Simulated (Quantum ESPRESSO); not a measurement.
# Canted and collinear textures of NaFeAs

The moments of NaFeAs start in several directions and relax. Which textures last, and at what energy?

Main program and level: Quantum ESPRESSO 7.5; LDA; plane waves with GBRV 1.5 LDA potentials, no spin-orbit coupling.

### 1. Set-up

The structure is tetragonal, space group P4/nmm (No. 129). Conventional cell: a = 3.877 Å, b = 3.877 Å, c = 7.322 Å, α = 90.00°, β = 90.00°, γ = 90.00°. Nearest to Na lie 5 As at 2.94 to 3.14 Å and 4 Fe at 3.26 Å. Fe has 4 As at 2.49 Å and 4 Fe at 2.74 Å and 4 Na at 3.26 Å nearest. Nearest to As lie 4 Fe at 2.49 Å and 5 Na at 2.94 to 3.14 Å. Farther neighbours are not listed.

The cell comes from Materials Project 2023-11-01, a database of computed structures, and need not be the stable phase.

### 2. Start 1: collinear parallel

pw.in

```
&CONTROL
  calculation = 'scf'
  prefix = 'pwscf'
  outdir = './tmp'
  pseudo_dir = './pseudo'
  disk_io = 'nowf'
/
&SYSTEM
  ibrav = 0
  celldm(1) = 8
  nat = 6
  ntyp = 3
  ecutwfc = 34
  ecutrho = 238
  nbnd = 80
  occupations = 'smearing'
  smearing = 'fd'
  degauss = 0.00999582
  noncolin = .true.
  starting_magnetization(1) = 0
  starting_magnetization(2) = 0.175
  angle1(2) = 0
  angle2(2) = 0
  starting_magnetization(3) = 0
/
&ELECTRONS
  conv_thr = 1.2d-08
  electron_maxstep = 150
  mixing_beta = 0.3
/
ATOMIC_SPECIES
Na     22.9898 na_lda_v1.5.uspp.F.UPF
Fe     55.8450 fe_lda_v1.5.uspp.F.UPF
As     74.9216 as_lda_v1.uspp.F.UPF
CELL_PARAMETERS alat
   0.9157536549487    0.0000000000000    0.0000000000000
   0.0000000000000    0.9157536549487    0.0000000000000
   0.0000000000000    0.0000000000000    1.7296111017104
ATOMIC_POSITIONS crystal
Na      0.0000000000    0.5000000000    0.3571843000
Na      0.5000000000    0.0000000000    0.6428157000
Fe      0.0000000000    0.0000000000    0.0000000000
Fe      0.5000000000    0.5000000000    0.0000000000
As      0.5000000000    0.0000000000    0.2137191700
As      0.0000000000    0.5000000000    0.7862808300
K_POINTS automatic
5 5 3 0 0 0
```

Started as:

```bash
> OMP_NUM_THREADS=1 mpirun -n 4 pw.x -nk 4 -in pw.in > pw.out
```

Log:

```text
Program PWSCF v.7.5 starts

     Message from routine setup:
     using ibrav=0 with symmetry is DISCOURAGED, use correct ibrav instead

     K-points division:     npool     =       4
     Subspace diagonalization in iterative solution of the eigenvalue problem:

     bravais-lattice index     =            0
     lattice parameter (alat)  =       8.0000  a.u.
     unit-cell volume          =     742.6356 (a.u.)^3
     number of atoms/cell      =            6
     number of atomic types    =            3
     number of electrons       =        60.00
     number of Kohn-Sham states=           80
     kinetic-energy cutoff     =      34.0000  Ry
     charge density cutoff     =     238.0000  Ry
     scf convergence threshold =      1.2E-08
     mixing beta               =       0.3000
     number of iterations used =            8  plain     mixing
     Exchange-correlation= SLA  PZ   NOGX NOGC
                           (   1   1   0   0   0   0   0)
     Noncollinear calculation without spin-orbit

     celldm(1)=   8.000000  celldm(2)=   0.000000  celldm(3)=   0.000000
     celldm(4)=   0.000000  celldm(5)=   0.000000  celldm(6)=   0.000000

     crystal axes: (cart. coord. in units of alat)
               a(1) = (   0.915754   0.000000   0.000000 )
               a(2) = (   0.000000   0.915754   0.000000 )
               a(3) = (   0.000000   0.000000   1.729611 )

     reciprocal axes: (cart. coord. in units 2 pi/alat)
               b(1) = (  1.091997  0.000000  0.000000 )
               b(2) = (  0.000000  1.091997  0.000000 )
               b(3) = (  0.000000  0.000000  0.578165 )

     PseudoPot. # 1 for Na read from file:
     na_lda_v1.5.uspp.F.UPF
     Pseudo is Ultrasoft, Zval =  9.0

     PseudoPot. # 2 for Fe read from file:
     fe_lda_v1.5.uspp.F.UPF
     Pseudo is Ultrasoft + core correction, Zval = 16.0

     PseudoPot. # 3 for As read from file:
     as_lda_v1.uspp.F.UPF
     Pseudo is Ultrasoft + core correction, Zval =  5.0

     atomic species   valence    mass     pseudopotential
     Na                9.00    22.98980     Na( 1.00)
     Fe               16.00    55.84500     Fe( 1.00)
     As                5.00    74.92160     As( 1.00)

     16 Sym. Ops., with inversion, found ( 8 have fractional translation)

   Cartesian axes

     site n.     atom                  positions (alat units)
         1        Na     tau(   1) = (   0.0000000   0.4578768   0.6177899  )
         2        Na     tau(   2) = (   0.4578768   0.0000000   1.1118212  )
         3        Fe     tau(   3) = (   0.0000000   0.0000000   0.0000000  )
         4        Fe     tau(   4) = (   0.4578768   0.4578768   0.0000000  )
         5        As     tau(   5) = (   0.4578768   0.0000000   0.3696510  )
         6        As     tau(   6) = (   0.0000000   0.4578768   1.3599601  )

     number of k points=    12  Fermi-Dirac smearing, width (Ry)=  0.0100
                       cart. coord. in units 2pi/alat
        k(    1) = (   0.0000000   0.0000000   0.0000000), wk =   0.0133333
        k(    2) = (   0.0000000   0.0000000   0.1927216), wk =   0.0266667
        k(    3) = (   0.0000000   0.2183993   0.0000000), wk =   0.0533333
        k(    4) = (   0.0000000   0.2183993   0.1927216), wk =   0.1066667
        k(    5) = (   0.0000000   0.4367987   0.0000000), wk =   0.0533333
        [... 7 further k-points ...]

     Dense  grid:    45983 G-vectors     FFT dimensions: (  36,  36,  72)

     Smooth grid:    19819 G-vectors     FFT dimensions: (  30,  30,  54)

     Check: negative core charge=   -0.000009
     Generating pointlists ...
     new r_m :   0.2860 (alat units)  2.2884 (a.u.) for type    1
     new r_m :   0.2427 (alat units)  1.9419 (a.u.) for type    2
     new r_m :   0.2427 (alat units)  1.9419 (a.u.) for type    3

     Initial potential from superposition of free atoms

     starting charge      57.9885, renormalised to      60.0000

 ==============================================================================
     atom number    1 relative position :    0.0000   0.4579   0.6178
     charge :     8.667630  (integrated on a sphere of radius 0.286)
     magnetization :          0.000000    0.000000    0.004270
     magnetization/charge:    0.000000    0.000000    0.000493
     polar coord.: r, theta, phi [deg] :     0.004270    0.000000  360.000000

 ==============================================================================

 ==============================================================================
     atom number    2 relative position :    0.4579   0.0000   1.1118
     charge :     8.667630  (integrated on a sphere of radius 0.286)
     magnetization :          0.000000    0.000000    0.004270
     magnetization/charge:    0.000000    0.000000    0.000493
     polar coord.: r, theta, phi [deg] :     0.004270    0.000000  360.000000

 ==============================================================================

 ==============================================================================
     atom number    3 relative position :    0.0000   0.0000   0.0000
     charge :    14.234368  (integrated on a sphere of radius 0.243)
     magnetization :          0.000000    0.000000    2.443932
[...]
atom number    5 relative position :    0.4579   0.0000   0.3697
     charge :     2.849465  (integrated on a sphere of radius 0.243)
     magnetization :          0.000000    0.000000    0.023862
     magnetization/charge:    0.000000    0.000000    0.008374
     polar coord.: r, theta, phi [deg] :     0.023862    0.000000  360.000000

 ==============================================================================

 ==============================================================================
     atom number    6 relative position :    0.0000   0.4579   1.3600
     charge :     2.849465  (integrated on a sphere of radius 0.243)
     magnetization :          0.000000    0.000000    0.023862
     magnetization/charge:    0.000000    0.000000    0.008374
     polar coord.: r, theta, phi [deg] :     0.023862    0.000000  360.000000

 ==============================================================================
     Starting wfcs are   88 randomized atomic wfcs

     Self-consistent Calculation

     iteration #  1     ecut=    34.00 Ry     beta= 0.30
     Davidson diagonalization with overlap
     ethr =  1.00E-02,  avg # of iterations =  3.2

     total energy              =    -768.29703270 Ry
     estimated scf accuracy    <       7.39211592 Ry

     total magnetization       =    -0.00    -0.00     1.76 Bohr mag/cell
     absolute magnetization    =     2.60 Bohr mag/cell

     iteration #  2     ecut=    34.00 Ry     beta= 0.30
     Davidson diagonalization with overlap
     ethr =  1.00E-02,  avg # of iterations =  4.2

     total energy              =    -767.50198944 Ry
     estimated scf accuracy    <      36.51608415 Ry

     total magnetization       =    -0.00     0.00     1.50 Bohr mag/cell
     absolute magnetization    =     1.98 Bohr mag/cell

     [... further iterations left out ...]

     iteration # 16     ecut=    34.00 Ry     beta= 0.30
     Davidson diagonalization with overlap
     ethr =  3.44E-10,  avg # of iterations =  2.2

     total energy              =    -770.58148757 Ry
     estimated scf accuracy    <       0.00000002 Ry

     total magnetization       =    -0.00    -0.00     4.14 Bohr mag/cell
     absolute magnetization    =     4.49 Bohr mag/cell

     iteration # 17     ecut=    34.00 Ry     beta= 0.30
     Davidson diagonalization with overlap
     ethr =  3.60E-11,  avg # of iterations =  3.2

 ==============================================================================
     atom number    1 relative position :    0.0000   0.4579   0.6178
     charge :     8.283591  (integrated on a sphere of radius 0.286)
     magnetization :          0.000000   -0.000000    0.008586
     magnetization/charge:    0.000000   -0.000000    0.001037
     polar coord.: r, theta, phi [deg] :     0.008586    0.000000  360.000000

 ==============================================================================

 ==============================================================================
     atom number    2 relative position :    0.4579   0.0000   1.1118
     charge :     8.283591  (integrated on a sphere of radius 0.286)
     magnetization :         -0.000000   -0.000000    0.008586
     magnetization/charge:   -0.000000   -0.000000    0.001037
     polar coord.: r, theta, phi [deg] :     0.008586    0.000000  360.000000

 ==============================================================================

 ==============================================================================
     atom number    3 relative position :    0.0000   0.0000   0.0000
     charge :    14.375260  (integrated on a sphere of radius 0.243)
     magnetization :          0.000000    0.000000    2.049029
     magnetization/charge:    0.000000    0.000000    0.142539
     polar coord.: r, theta, phi [deg] :     2.049029    0.000000  360.000000

 ==============================================================================

 ==============================================================================
     atom number    4 relative position :    0.4579   0.4579   0.0000
     charge :    14.375260  (integrated on a sphere of radius 0.243)
     magnetization :         -0.000000    0.000000    2.049029
     magnetization/charge:   -0.000000    0.000000    0.142539
     polar coord.: r, theta, phi [deg] :     2.049029    0.000000  360.000000

 ==============================================================================

 ==============================================================================
     atom number    5 relative position :    0.4579   0.0000   0.3697
     charge :     2.820481  (integrated on a sphere of radius 0.243)
     magnetization :          0.000000    0.000000   -0.047331
     magnetization/charge:    0.000000    0.000000   -0.016781
     polar coord.: r, theta, phi [deg] :     0.047331  180.000000  360.000000

 ==============================================================================

 ==============================================================================
     atom number    6 relative position :    0.0000   0.4579   1.3600
     charge :     2.820481  (integrated on a sphere of radius 0.243)
     magnetization :         -0.000000   -0.000000   -0.047331
     magnetization/charge:   -0.000000   -0.000000   -0.016781
     polar coord.: r, theta, phi [deg] :     0.047331  180.000000  360.000000

 ==============================================================================

     End of self-consistent calculation

     [... lines left out ...]
     the Fermi energy is     7.7801 ev

!    total energy              =    -770.58148758 Ry
     estimated scf accuracy    <          4.9E-09 Ry
     smearing contrib. (-TS)   =      -0.02292395 Ry
     internal energy E=F+TS    =    -770.55856363 Ry

     The total energy is F=E-TS. E is the sum of the following terms:
     one-electron contribution =    -620.72952598 Ry
     hartree contribution      =     328.06266188 Ry
     xc contribution           =    -147.79881178 Ry
     ewald contribution        =    -330.09288776 Ry

     total magnetization       =    -0.00    -0.00     4.14 Bohr mag/cell
     absolute magnetization    =     4.49 Bohr mag/cell

     convergence has been achieved in  17 iterations

=------------------------------------------------------------------------------=
   JOB DONE.
=------------------------------------------------------------------------------=
```

Run time: 48 s. Hardware: 4 MPI ranks of Intel Xeon 6975P-C (Granite Rapids), shared host; peak memory 0.64 GiB.

Spin moment in the atom's sphere by atom:

| atom | x (μB) | y (μB) | z (μB) | size |
| --- | --- | --- | --- | --- |
| Na1 | 0.00 | 0.00 | 0.01 | 0.01 |
| Na2 | 0.00 | 0.00 | 0.01 | 0.01 |
| Fe3 | 0.00 | 0.00 | 2.05 | 2.05 |
| Fe4 | 0.00 | 0.00 | 2.05 | 2.05 |
| As5 | 0.00 | 0.00 | -0.05 | 0.05 |
| As6 | 0.00 | 0.00 | -0.05 | 0.05 |

Read from the output:

```
smearing term TS       : 0.3119 eV
magnetization          : 0, 0, 4.14 μB
absolute magnetization : 4.487 μB
final state            : ferromagnetic
```

### 3. Start 2: random 1

Edit pw.in of step 2 so:

```diff
@@ -11,3 +11,3 @@
   nat = 6
-  ntyp = 3
+  ntyp = 4
   ecutwfc = 34
@@ -21,5 +21,9 @@
   starting_magnetization(2) = 0.175
-  angle1(2) = 0
-  angle2(2) = 0
-  starting_magnetization(3) = 0
+  angle1(2) = 84.26
+  angle2(2) = -161.966
+  starting_magnetization(3) = 0.175
+  angle1(3) = 110.615
+  angle2(3) = 64.558
+  starting_magnetization(4) = 0
+  nosym = .true.
 /
@@ -32,3 +36,4 @@
 Na     22.9898 na_lda_v1.5.uspp.F.UPF
-Fe     55.8450 fe_lda_v1.5.uspp.F.UPF
+Fe1    55.8450 fe_lda_v1.5.uspp.F.UPF
+Fe2    55.8450 fe_lda_v1.5.uspp.F.UPF
 As     74.9216 as_lda_v1.uspp.F.UPF
@@ -41,4 +46,4 @@
 Na      0.5000000000    0.0000000000    0.6428157000
-Fe      0.0000000000    0.0000000000    0.0000000000
-Fe      0.5000000000    0.5000000000    0.0000000000
+Fe1     0.0000000000    0.0000000000    0.0000000000
+Fe2     0.5000000000    0.5000000000    0.0000000000
 As      0.5000000000    0.0000000000    0.2137191700
```

Log:

```text
     [... lines left out ...]
Program PWSCF v.7.5 starts
     [... lines left out ...]
     number of atoms/cell      =            6
     [... lines left out ...]
     number of electrons       =        60.00
     number of Kohn-Sham states=           80
     kinetic-energy cutoff     =      34.0000  Ry
     charge density cutoff     =     238.0000  Ry
     scf convergence threshold =      1.2E-08
     [... lines left out ...]
     Noncollinear calculation without spin-orbit
     [... lines left out ...]
     No symmetry found
     [... lines left out ...]
     number of k points=    75  Fermi-Dirac smearing, width (Ry)=  0.0100
     [... lines left out ...]
     iteration # 26     ecut=    34.00 Ry     beta= 0.30
     [... lines left out ...]
     atom number    1 relative position :    0.0000   0.4579   0.6178
     [... lines left out ...]
     magnetization :         -0.000000    0.000000   -0.000000
     [... lines left out ...]
     atom number    2 relative position :    0.4579   0.0000   1.1118
     [... lines left out ...]
     magnetization :         -0.000000    0.000000   -0.000000
     [... lines left out ...]
     atom number    3 relative position :    0.0000   0.0000   0.0000
     [... lines left out ...]
     magnetization :         -1.557583   -1.331543    0.521777
     [... lines left out ...]
     atom number    4 relative position :    0.4579   0.4579   0.0000
     [... lines left out ...]
     magnetization :          1.557488    1.331914   -0.521942
     [... lines left out ...]
     atom number    5 relative position :    0.4579   0.0000   0.3697
     [... lines left out ...]
     magnetization :         -0.000001   -0.000005    0.000002
     [... lines left out ...]
     atom number    6 relative position :    0.0000   0.4579   1.3600
     [... lines left out ...]
     magnetization :         -0.000001   -0.000005    0.000002
     [... lines left out ...]
     the Fermi energy is     7.9564 ev
!    total energy              =    -770.59010221 Ry
     estimated scf accuracy    <          3.7E-09 Ry
     smearing contrib. (-TS)   =      -0.02201144 Ry
     [... lines left out ...]
     total magnetization       =    -0.00     0.00    -0.00 Bohr mag/cell
     absolute magnetization    =     4.65 Bohr mag/cell
     convergence has been achieved in  26 iterations
```

The job ended after 6.5 min (4 MPI ranks; peak memory 1 GiB).

Spin moment in the atom's sphere by atom:

| atom | x (μB) | y (μB) | z (μB) | size |
| --- | --- | --- | --- | --- |
| Na1 | 0.00 | 0.00 | 0.00 | 0.00 |
| Na2 | 0.00 | 0.00 | 0.00 | 0.00 |
| Fe3 | -1.56 | -1.33 | 0.52 | 2.11 |
| Fe4 | 1.56 | 1.33 | -0.52 | 2.11 |
| As5 | 0.00 | 0.00 | 0.00 | 0.00 |
| As6 | 0.00 | 0.00 | 0.00 | 0.00 |

Numbers from this step:

* smearing term TS: 0.2995 eV
* magnetization: 0, 0, 0 μB
* absolute magnetization: 4.645 μB
* final state: antiferromagnetic

[end of part 1 of 2]

[Logs and program files are shortened in this print: banners, set-up blocks, solver, clock and traceback lines can be left out without a mark of their own.]

[Logs are printed without paths, hosts, clocks, repeated set-up lines and the standing remarks that a program may print on its own settings, such as how far it seeks lower states.]

[Hosts, paths, dates, database ids (printed as entryN), source tags and the programs' standing remarks are cut or masked in the printed files.]

[Where a cell is said to come from a database of computed structures, the database is the Materials Project.]
